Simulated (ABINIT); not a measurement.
**A GW chain in ABINIT: ZrSe2 (P-3m1)**

Wanted: ground state, empty states, screening and self-energy for ZrSe2 (P-3m1).

Main program and level: ABINIT 10.8.3; PBE and many-body steps on it, plane waves.

**The experiments to reproduce.**

- Gap 1.2 eV: fundamental indirect gap, quoted from earlier experiment; bulk crystal (quoted in “Stress-Tuned Optical Transitions in Layered 1T-MX2 (M= Hf, Zr, Sn; X= S, Se) Crystals”, 2022, arxiv:2210.12074).

## Step 1: Starting point

The structure is trigonal, space group P-3m1 (No. 164). Conventional cell: a = 3.766 Å, b = 3.766 Å, c = 6.150 Å, α = 90.00°, β = 90.00°, γ = 120.00°. Nearest to Zr lie 6 Se at 2.69 Å. Nearest to Se lie 3 Zr at 2.69 Å. Farther neighbours and most contacts between anions are not listed.

 The runs that relaxed it are not among those shown.

## Step 2: Ground state

This step: ABINIT 10.8.3; DFT, PBE, plane waves, norm-conserving pseudopotentials.

The ground-state density comes first.

Contents of run.abi:

```
acell 3*1.0 Angstrom
rprim 
  3.765999999623 0.000000000087 0.000000000000
  -1.882999999887 3.261451670282 0.000000000000
  0.000000000000 0.000000000000 6.150000000000
ntypat 2
znucl 40 34
natom 3
typat 1 2 2
xred 
  -0.000000000000 -0.000000000000 0.000000000000
  0.666666666667 0.333333333333 0.741954167904
  0.333333333333 0.666666666667 0.258045832096
pp_dirpath "pseudos"
pseudos "Zr.upf, Se.upf"
ecut 39
ngkpt 6 6 4
nshiftk 1
shiftk 0 0 0
kptopt 1
chksymbreak 0
nband 27
occopt 1
tolvrs 1e-10
nstep 60
prtwf 0
optforces 0
optstress 0
indata_prefix "in"
outdata_prefix "out"
tmpdata_prefix "tmp"
```

Launch:

```bash
$ OMP_NUM_THREADS=1 mpirun -n 8 abinit run.abi > log
```

Numbers of over 12 decimals in the logs are rounded to 6 here.

Output:

```text
.Version 10.8.3 of ABINIT. v10.8.2 released Aug 2026.

 Symmetries : space group P-3 m 1 (#164); Bravais hP (primitive hexag.)
================================================================================
 Values of the parameters that define the memory need of the present run
     intxc =       0    ionmov =       0      iscf =       7    lmnmax =       6
     lnmax =       6     mgfft =      72  mpssoang =       3    mqgrid =    3268
     natom =       3  nloc_mem =       1    nspden =       1   nspinor =       1
    nsppol =       1      nsym =      12    n1xccc =    2501    ntypat =       2
    occopt =       1   xclevel =       2
-    mband =          27        mffmem =           1         mkmem =           3
       mpw =        5958          nfft =      145800          nkpt =          24
================================================================================
  Rough estimation (10% accuracy) of disk space for files :
================================================================================

--------------------------------------------------------------------------------
------------- Echo of variables that govern the present computation ------------
--------------------------------------------------------------------------------
 -outvars: echo values of preprocessed input variables --------
            acell      1.8897261259E+00  1.8897261259E+00  1.8897261259E+00 Bohr

      chksymbreak           0
             ecut      3.90000000E+01 Hartree
-          fftalg         312

              ixc     -101130
              kpt      0.00000000E+00  0.00000000E+00  0.00000000E+00
                       1.66666667E-01  0.00000000E+00  0.00000000E+00
                       3.33333333E-01  0.00000000E+00  0.00000000E+00
                       5.00000000E-01  0.00000000E+00  0.00000000E+00
                       1.66666667E-01  1.66666667E-01  0.00000000E+00
                       3.33333333E-01  1.66666667E-01  0.00000000E+00
                       3.33333333E-01  3.33333333E-01  0.00000000E+00
                       0.00000000E+00  0.00000000E+00  2.50000000E-01
                       1.66666667E-01  0.00000000E+00  2.50000000E-01
   [... 13 further rows ...]
                       3.33333333E-01  1.66666667E-01  5.00000000E-01
                       3.33333333E-01  3.33333333E-01  5.00000000E-01
         kptrlatt        6    0    0      0    6    0      0    0    4
          kptrlen      4.27002515E+01
P           mkmem           3
            natom           3
            nband          27
            ngfft          45      45      72
             nkpt          24
            nstep          60
             nsym          12
           ntypat           2
              occ      2.000000  2.000000  2.000000  2.000000  2.000000  2.000000
                       2.000000  2.000000  2.000000  2.000000  2.000000  2.000000
                       2.000000  2.000000  2.000000  2.000000  2.000000  2.000000
                       2.000000  2.000000  2.000000  2.000000  0.000000  0.000000
[...]
optforces           0
        optstress           0
            prtwf           0
            rprim      3.7659999996E+00  8.7000000000E-11  0.0000000000E+00
[...]
spgroup         164

           tolvrs      1.00000000E-10

             xred      0.0000000000E+00  0.0000000000E+00  0.0000000000E+00
[...]
znucl       40.00000   34.00000

================================================================================

 chkinp: Checking input parameters for consistency.

================================================================================
== DATASET  1 ==================================================================
-   mpi_nproc: 8, omp_nthreads: 1 (-1 if OMP is not activated)

--- !DatasetInfo
iteration_state: {dtset: 1, }
dimensions: {natom: 3, nkpt: 24, mband: 27, nsppol: 1, nspinor: 1, nspden: 1, mpw: 5958, }
cutoff_energies: {ecut:  39.0, pawecutdg:  -1.0, }
electrons: {nelect:   4.40000000E+01, charge:   0.00000000E+00, occopt:   1.00000000E+00, tsmear:   1.00000000E-02, }

 Real(R)+Recip(G) space primitive vectors, cartesian coordinates (Bohr,Bohr^-1):
 R(1)=  7.1167086  0.0000000  0.0000000  G(1)=  0.1405144  0.0811260  0.0000000
 R(2)= -3.5583543  6.1632504  0.0000000  G(2)=  0.0000000  0.1622520  0.0000000
 R(3)=  0.0000000  0.0000000 11.6218157  G(3)=  0.0000000  0.0000000  0.0860451
 Unit cell volume ucvol=  5.0975674E+02 bohr^3
 Angles (23,13,12)=  9.00000000E+01  9.00000000E+01  1.20000000E+02 degrees

 getcut: wavevector=  0.0000  0.0000  0.0000  ngfft=  45  45  72
         ecut(hartree)=     39.000   => boxcut(ratio)=   2.19926

--- Pseudopotential description ------------------------------------------------
- Zr Generated using ONCVPSP code by D. R. Hamann
- 40.00000  12.00000  171031                  znucl, zion, pspdat
12 -101130 2 -1 1622                          pspcod,pspxc,lmax,lloc,mmax
     nproj     2     2     2
  pspatm : epsatm=   18.79874225
         --- l  ekb(1:nproj) -->
[...]
pspatm: atomic psp has been read  and splines computed

- Se Generated using ONCVPSP code by D. R. Hamann
- 34.00000  16.00000  171031                  znucl, zion, pspdat
12 -101130 2 -1 1214                          pspcod,pspxc,lmax,lloc,mmax
     nproj     2     2     2
  pspatm : epsatm=   29.53331881
         --- l  ekb(1:nproj) -->
[...]
pspatm: atomic psp has been read  and splines computed

   3.42607671E+03                                ecore*ucvol(ha*bohr**3)
--------------------------------------------------------------------------------

_setup2: Arith. and geom. avg. npw (full set) are    5928.035    5928.018

================================================================================

--- !BeginCycle
iteration_state: {dtset: 1, }
solver: {iscf: 7, nstep: 60, nline: 4, wfoptalg: 0, }
tolerances: {tolvrs: 1.00E-10, }

     iter   Etot(hartree)      deltaE(h)  residm     vres2
 ETOT  1  -291.45163769958    -2.915E+02 2.223E+00 8.540E+01
 ETOT  2  -293.23193313459    -1.780E+00 6.225E-02 7.273E+01
 ETOT  3  -293.23913221717    -7.199E-03 7.620E-03 1.199E+01
 ETOT  4  -293.24012678839    -9.946E-04 6.021E-03 5.705E-01
 ETOT  5  -293.24016348632    -3.670E-05 6.863E-03 3.855E-01
 ETOT  6  -293.24018795763    -2.447E-05 3.462E-03 7.563E-03
 ETOT  7  -293.24018851531    -5.577E-07 2.397E-03 2.801E-03
 ETOT  8  -293.24018874881    -2.335E-07 1.473E-03 2.197E-04
 ETOT  9  -293.24018876311    -1.430E-08 4.636E-04 6.294E-06
 ETOT 10  -293.24018876348    -3.739E-10 5.999E-04 5.437E-08
 ETOT 11  -293.24018876349    -5.969E-12 1.532E-04 1.124E-09
 ETOT 12  -293.24018876349     6.821E-13 1.857E-04 7.369E-11

 At SCF step   12       vres2   =  7.37E-11 < tolvrs=  1.00E-10 =>converged.

--- !ResultsGS
iteration_state: {dtset: 1, }
comment   : Summary of ground state results
lattice_vectors:
- [  7.1167086,   0.0000000,   0.0000000, ]
- [ -3.5583543,   6.1632504,   0.0000000, ]
- [  0.0000000,   0.0000000,  11.6218157, ]
lattice_lengths: [   7.11671,    7.11671,   11.62182, ]
lattice_angles: [ 90.000,  90.000, 120.000, ] # degrees, (23, 13, 12)
lattice_volume:   5.0975674E+02
convergence: {deltae:  6.821E-13, res2:  7.369E-11, residm:  1.857E-04, diffor:  0.000E+00, }
etotal    :  -2.93240189E+02
entropy   :   0.00000000E+00
fermie    :   1.97025578E-01
cartesian_stress_tensor: null
pressure_GPa: null
xred      :
- [  0.0000E+00,   0.0000E+00,   0.0000E+00, Zr]
- [  6.6667E-01,   3.3333E-01,   7.4195E-01, Se]
- [  3.3333E-01,   6.6667E-01,   2.5805E-01, Se]
cartesian_forces: null
force_length_stats: {min: null, max: null, mean: null, }

 Integrated electronic density in atomic spheres:
 ------------------------------------------------
 Atom  Sphere_radius  Integrated_density
[...]
3        2.00000         13.27992371
================================================================================

 ----iterations are completed or convergence reached----

 Mean square residual over all n,k,spin=   57.741E-08; max=  18.567E-05
 reduced coordinates (array xred) for    3 atoms
       0.000000000000      0.000000000000      0.000000000000
       0.666666666667      0.333333333333      0.741954167904
       0.333333333333      0.666666666667      0.258045832096
 rms dE/dt=  0.0000E+00; max dE/dt=  0.0000E+00; dE/dt below (all hartree)
    1       0.000000000000      0.000000000000      0.000000000000
    2       0.000000000000      0.000000000000      0.000000000000
    3       0.000000000000      0.000000000000      0.000000000000

 cartesian coordinates (angstrom) at end:
    1      0.000000     0.000000     0.000000
    2      1.883000     1.087151     4.563018
    3     -5.033e-11     2.174301     1.586982
 length scales=  1.889726125908  1.889726125908  1.889726125908 bohr
              =  1.000000000000  1.000000000000  1.000000000000 angstroms
 prteigrs : about to open file out_EIG
 Fermi (or HOMO) energy (hartree) =   0.19703   Average Vxc (hartree)=  -0.37238
 Eigenvalues (hartree) for nkpt=  24  k points:
 kpt#   1, nband= 27, wtk=  0.00694, kpt=  0.0000  0.0000  0.0000 (reduced coord)
  -1.62373   -1.53208   -1.53208   -1.53207   -1.53207   -1.53175   -1.53174   -1.53170
  -1.53170   -1.53170   -1.53170   -0.81708   -0.81279   -0.81279   -0.29275   -0.24557
   0.01848    0.09909    0.09909    0.19560    0.19560    0.19703    0.23442    0.23442
   0.24771    0.34860    0.34896
 prteigrs : prtvol=0 or 1, do not print more k-points.

--- !EnergyTerms
iteration_state     : {dtset: 1, }
comment             : Components of total free energy in Hartree
kinetic             :  1.71074344275812E+02
hartree             :  8.33252713498540E+01
xc                  : -5.84578050620150E+01
Ewald energy        : -1.61913710688917E+02
psp_core            :  6.72100320254484E+00
local_psp           : -2.33206867099453E+02
non_local_psp       : -1.00782424741312E+02
total_energy        : -2.93240188763487E+02
total_energy_eV     : -7.97947203928762E+03
band_energy         : -3.85833811276149E+01

== END DATASET(S) ==============================================================
================================================================================

 -outvars: echo values of variables after computation  --------
           etotal     -2.9324018876E+02
            nband          27
             nkpt          24
          spgroup         164
 [... the other variables as echoed above ...]

 Calculation completed.
```

It took 28 s on 8 MPI ranks of Arm Neoverse V1, shared host; peak memory 0.76 GiB; 3.8 min of CPU time.

This step gave:

```yaml
total_energy: -7979.4720 eV
gap: 0.1902 eV
k_of_the_valence_top: 0, 0, 0
k_of_the_conduction_bottom: 0.5, 0, 0.5
least_direct_gap: 1.017 eV
```

The gap is indirect, with the least direct gap 0.83 eV higher.

(Continued in part 2 of 3.)

[Paths, hosts, dates, memory and timing lines, banners, echoed tables and standing remarks are left out of the program output.]

[Logs are printed without paths, hosts, clocks, repeated set-up lines and the standing remarks that a program may print on its own settings, such as how far it seeks lower states.]

[Runs of the session that timed out or met a known fault of the program may be left out.]

[Hosts, paths, dates, database ids (printed as entryN), source tags and the programs' standing remarks are cut or masked in the printed files.]

[G0W0 gaps are taken among the corrected bands and points alone; a level outside them can change the order at an edge.]

[Where the unnamed code stands beside ABINIT at settings called matched, ABINIT's density can come from a denser mesh and the files from another edition; pairs whose starting gaps differed by over 0.03 eV were left out, so agreement reads better than it is.]
